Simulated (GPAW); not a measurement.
# Energy-loss spectra of AgI (Iodargyrite) at finite momentum

What would EELS show for AgI (Iodargyrite) at finite q? The cell comes from an older database entry, whose edges can differ from later determinations, mostly by under a per cent.

Program: GPAW 26.7.0. Level of theory: DFT, PBE, plane-wave PAW (GPAW data sets), scalar-relativistic, RPA, finite momentum transfer. Results are calculated unless marked as measured.

This is a report of a sequence of runs, with most program output left out.

The database entry behind the starting cell is an old determination (1935), so it need not match the best structure at ambient conditions.

## 1. Set-up

It takes space group P6_3mc (No. 186, hexagonal). Conventional cell: a = 4.590 Å, b = 4.590 Å, c = 7.520 Å, α = 90.00°, β = 90.00°, γ = 120.00°. I has 4 Ag at 2.78 to 2.82 Å nearest. Ag has 4 I at 2.78 to 2.82 Å nearest. Farther neighbours and most contacts between anions are not listed.

As a file:

```cif
data_structure
_symmetry_space_group_name_H-M 'P 1'
_symmetry_Int_Tables_number 1
_cell_length_a 4.5900
_cell_length_b 4.5900
_cell_length_c 7.5200
_cell_angle_alpha 90.000
_cell_angle_beta 90.000
_cell_angle_gamma 120.000
_cell_volume 137.21
loop_
_atom_site_label
_atom_site_type_symbol
_atom_site_fract_x
_atom_site_fract_y
_atom_site_fract_z
_atom_site_occupancy
I1 I 0.33333 0.66667 0.50000 1
I2 I 0.66667 0.33333 0.00000 1
Ag3 Ag 0.33333 0.66667 0.13000 1
Ag4 Ag 0.66667 0.33333 0.63000 1
```

## 2. Ground state

First the ground state: is it a metal or has it a gap?

This step: DFT, PBE, plane-wave PAW (GPAW data sets), scalar-relativistic, ground state (GPAW 26.7.0).

Input file gs.py:

```python
from ase import Atoms
from ase.dft.bandgap import bandgap
from gpaw import GPAW, PW, FermiDirac

atoms = Atoms(['I', 'I', 'Ag', 'Ag'],
              cell=[[4.590000000017, 0.000000000000, 0.000000000000],
                    [-2.295000000008, 3.975056603385, 0.000000000000],
                    [0.000000000000, 0.000000000000, 7.520000000000]],
              scaled_positions=[[0.333333333333, 0.666666666667, 0.500000000000],
                                [0.666666666667, 0.333333333333, 0.000000000000],
                                [0.333333333333, 0.666666666667, 0.130000000000],
                                [0.666666666667, 0.333333333333, 0.630000000000]],
              pbc=[True, True, True])
atoms.calc = GPAW(mode=PW(500), xc='PBE', kpts={'size': (6, 6, 3), 'gamma': True},
                  occupations=FermiDirac(0.05), maxiter=150, txt='gs.txt')
print('energy (eV)', atoms.get_potential_energy())
print('Fermi level (eV)', atoms.calc.get_fermi_level())
print('valence electrons', atoms.calc.get_number_of_electrons())
print('gap (eV)', bandgap(atoms.calc, output=None)[0])
print('direct gap (eV)', bandgap(atoms.calc, direct=True, output=None)[0])
atoms.calc.write('gs.gpw')
```

Run with:

```console
> OMP_NUM_THREADS=1 python gs.py
```

Wall time 29 s (1 thread of Arm Neoverse V1, shared host); peak memory 0.2 GiB.

This step gave:

* energy: -9.712 eV
* Fermi energy: 3.729 eV
* gap on the k-mesh: 1.374 eV
* direct gap on the mesh: 1.374 eV
* electrons: 48

There is a gap, 1.37 eV on this mesh (points off the mesh can give less).

## 3. Bands for the response

At the fixed density, many empty bands are solved on the mesh of the response, since the spectrum sums over them.

This step: DFT, PBE, plane-wave PAW (GPAW data sets), scalar-relativistic, bands at fixed density (GPAW 26.7.0).

Input file nscf.py:

```python
from ase.dft.bandgap import bandgap
from gpaw import GPAW, FermiDirac

calc = GPAW('gs.gpw').fixed_density(kpts={'size': (8, 8, 4), 'gamma': True}, nbands=93, convergence={'bands': 87},
                                    occupations=FermiDirac(0.001), txt='nscf.txt')
print('gap (eV)', bandgap(calc, output=None)[0])
print('direct gap (eV)', bandgap(calc, direct=True, output=None)[0])
print('top band over the Fermi level (eV)', min(calc.get_eigenvalues(kpt=k)[86] for k in range(len(calc.get_ibz_k_points()))) - calc.get_fermi_level())
calc.write('full.gpw', mode='all')
```

Run with:

```console
> OMP_NUM_THREADS=1 python nscf.py
```

Wall time 5.9 min (1 thread); peak memory 0.39 GiB.

## 4. Loss at finite momentum

At finite momentum transfer the loss function −Im 1/ε shows plasmons and single-particle transitions.

This step: DFT, PBE, plane-wave PAW (GPAW data sets), scalar-relativistic, RPA, finite momentum transfer (GPAW 26.7.0).

Input file eels.py:

```python
import numpy as np
from gpaw.response.df import DielectricFunction

df = DielectricFunction('full.gpw', frequencies={'type': 'nonlinear', 'domega0': 0.03, 'omega2': 8},
                        ecut=60,
                        eta=0.15,
                        nbands=87,
                        txt='df.txt')
for i, q_c in enumerate([[0.1250000000, 0.0000000000, 0.0000000000], [0.2500000000, 0.0000000000, 0.0000000000], [0.5000000000, 0.0000000000, 0.0000000000]]):
    df.get_eels_spectrum(xc='RPA', q_c=np.array(q_c), filename=f'eels_{i}.csv')
```

Run with:

```console
> OMP_NUM_THREADS=1 python eels.py
```

The job ended after 4.1 min (1 thread; peak memory 0.76 GiB).

This step gave:

| Quantity | Value |
| --- | --- |
| centre of weight of the strongest loss peak in the window | 17.24 eV |

The momentum lies along (0.87, 0.50, 0.00); shown as far as the bands summed reach, 30 eV. The loss function −Im 1/ε(q,E) by energy loss; read off at these points:

```tsv
energy loss (eV)	q = 0.20 Å⁻¹	q = 0.40 Å⁻¹	q = 0.79 Å⁻¹
0.0	0	0	0
1.0	0.00283	0.00191	0.00119
2.0	0.0332	0.00659	0.00279
3.0	0.0451	0.0349	0.00818
4.0	0.0870	0.0583	0.0315
5.0	0.142	0.125	0.103
6.0	0.141	0.145	0.115
7.0	0.192	0.160	0.141
8.0	0.241	0.232	0.201
9.0	0.368	0.360	0.269
10.0	0.541	0.515	0.377
11.0	0.669	0.628	0.474
12.0	0.910	0.860	0.512
12.3	1.04	0.883	0.500
13.0	0.962	0.792	0.533
13.5	1.07	0.947	0.662
14.0	0.976	0.912	0.695
15.0	0.908	0.869	0.662
16.0	0.888	0.877	0.728
17.0	0.967	0.925	0.786
17.4	1.10	1.04	0.825
18.0	1.02	0.980	0.874
19.0	0.912	0.919	0.906
20.0	0.835	0.873	0.869
21.0	0.851	0.862	0.864
22.0	0.805	0.800	0.809
23.0	0.804	0.759	0.708
24.0	0.664	0.675	0.664
25.0	0.622	0.599	0.644
26.0	0.560	0.555	0.589
27.0	0.546	0.538	0.543
28.0	0.531	0.512	0.497
29.0	0.542	0.533	0.536
```

## 5. Outcome

* centre of weight of the strongest loss peak in the window (loss at finite momentum, q = 0.20 per Å): 17.2 eV

In words: At q = 0.20 Å⁻¹ the loss function has distinct maxima near 12.4 eV, 13.5 eV, 17.4 eV and 19.3 eV. Heights and fine structure depend on the k-mesh and the broadening typed. Spin-orbit coupling is left out although heavy atoms are present. The window ends at 30 eV, and stronger loss can lie above it. Excitons are missing, and the PBE gap sets the onset of loss too low as a rule.

[Machine, clock and banner lines and Python warnings are left out of the logs.]

[Logs are printed without paths, hosts, clocks, repeated set-up lines and the standing remarks that a program may print on its own settings, such as how far it seeks lower states.]

[Hosts, paths, dates, database ids (printed as entryN), source tags and the programs' standing remarks are cut or masked in the printed files.]
